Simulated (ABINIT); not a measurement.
An input for ABINIT 10.8.3 (AlCl3 (C2/m)):

```
acell 3*1.0 Angstrom
rprim 
  2.957000000000 -5.117000000000 0.000000000000
  2.957000000000 5.117000000000 0.000000000000
  -1.925331082300 0.000000000000 5.838750227900
ntypat 2
znucl 13 17
natom 8
typat 1 1 2 2 2 2 2 2
xred 
  0.833800000000 0.166200000000 0.000000000000
  0.166200000000 0.833800000000 0.000000000000
  0.069510000000 0.426890000000 0.775200000000
  0.573110000000 0.930490000000 0.224800000000
  0.930490000000 0.573110000000 0.224800000000
  0.426890000000 0.069510000000 0.775200000000
  0.214700000000 0.214700000000 0.226300000000
  0.785300000000 0.785300000000 0.773700000000
pp_dirpath "pseudos"
pseudos "Al.upf, Cl.upf"
ecut 25
ngkpt 2 2 2
nshiftk 1
shiftk 0 0 0
kptopt 1
chksymbreak 0
istwfk *1
occopt 1
irdwfk 1
optdriver 4
nband 239
gwcalctyp 10
ecutsigx 25
symsigma 1
nkptgw 6
kptgw 
  0.0000000000 0.0000000000 0.0000000000
  0.5000000000 0.0000000000 0.0000000000
  0.5000000000 0.5000000000 0.0000000000
  0.0000000000 0.0000000000 0.5000000000
  0.5000000000 0.0000000000 0.5000000000
  0.5000000000 0.5000000000 0.5000000000
bdgw 
  7 32
  7 32
  7 32
  7 32
  7 32
  7 32
ecuteps 4.8
irdscr 1
ppmodel 1
indata_prefix "in"
outdata_prefix "out"
tmpdata_prefix "tmp"
```

```sh
OMP_NUM_THREADS=1 mpirun -n 8 abinit run.abi > log
```

Estimate wall time and host memory on 8 MPI ranks of Arm Neoverse V2, shared host.

It took 9.2 min; on shared hardware allow 4.6 min to 18 min. Peak host memory was 5.0 GiB.

[Paths, hosts, dates, memory and timing lines, banners, echoed tables and standing remarks are left out of the program output.]

[Logs are printed without paths, hosts, clocks, repeated set-up lines and the standing remarks that a program may print on its own settings, such as how far it seeks lower states.]

[Runs of the session that timed out or met a known fault of the program may be left out.]

[Hosts, paths, dates, database ids (printed as entryN), source tags and the programs' standing remarks are cut or masked in the printed files.]

[G0W0 gaps are taken among the corrected bands and points alone; a level outside them can change the order at an edge.]

[Where the unnamed code stands beside ABINIT at settings called matched, ABINIT's density can come from a denser mesh and the files from another edition; pairs whose starting gaps differed by over 0.03 eV were left out, so agreement reads better than it is.]
